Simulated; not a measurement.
## Band extrema and thermoelectric coefficients of HCl: cost of one run

DFT PBEsol, scalar-relativistic, plane waves, norm-conserving pseudopotentials. The cell holds 2 atoms.

The database entry behind the starting cell is an old determination (1933), so it need not match the best structure at ambient conditions.

input.yaml

```yaml
crystal:
  lattice:
    - [0.0, 2.675, 2.855]
    - [2.515, 0.0, 2.855]
    - [2.515, 2.675, 0.0]
  atoms:
    - { symbol: H, position: [0.0, 0.0, 0.0] }
    - { symbol: Cl, position: [0.5, 0.5, 0.5] }
kpoints:
  mp_grid: { grid: [6, 6, 6] }
hamiltonian:
  xc: pbesol
  pseudopotentials: { kind: nc }
scf:
  occupations: { method: gaussian, width: 0.1 }
output:
  forces: true
  stress: true
  eigenvalues: true
relax:
  adjacent_minimum: "off"
  f_tol: 0.05
  max_steps: 80
  cell: { stress_tol: 0.5 }
```

The run is started by

```console
> dft run input.yaml --threads 4 --pin off --max-ram 9216MiB --backend cpu --events-out ev --progress --plain --runs-dir out
```

The cutoff in use is 980 eV. For reference, a run of the same kind (2 atoms, 171 k-points, 8 bands and 2,987 plane waves; 31 SCF cycles) took 67 s and 0.57 GiB on the same hardware.

What time and memory should one allow on 4 threads of Intel Xeon at 2.50GHz (Skylake/Cascade Lake), shared host?

A cutoff of 980 eV is a sphere of radius 16.0 Å⁻¹, so a cell of 38 Å³ holds about V·G³/6π² = 2,674 plane waves. At two electrons a band, the 8 electrons need 4 bands, and 4 more are carried. Symmetry cuts the 6×6×6 mesh from 216 to 46 points. The run has 46 k-points, 8 bands and 2,599 plane waves. Taking the work of a cycle as k-points × spins × bands × plane waves, that is 0.23 times the reference, or 16 s at the reference's 31 cycles. The run needed 80 SCF cycles over 16 ionic steps, which makes it about 40 s. One copy of the wavefunctions takes 0.014 GiB at 16 bytes a coefficient, against 0.061 GiB in the reference; grids, projectors and work arrays come on top. Measured: about 53 s, with a peak of 0.41 GiB. The run took longer than this simple count says.

[Launcher and loader lines and one remark on files are left out of these logs.]

[Logs are printed without paths, hosts, clocks, repeated set-up lines and the standing remarks that a program may print on its own settings, such as how far it seeks lower states.]

[Hosts, paths, dates, database ids (printed as entryN), source tags and the programs' standing remarks are cut or masked in the printed files.]
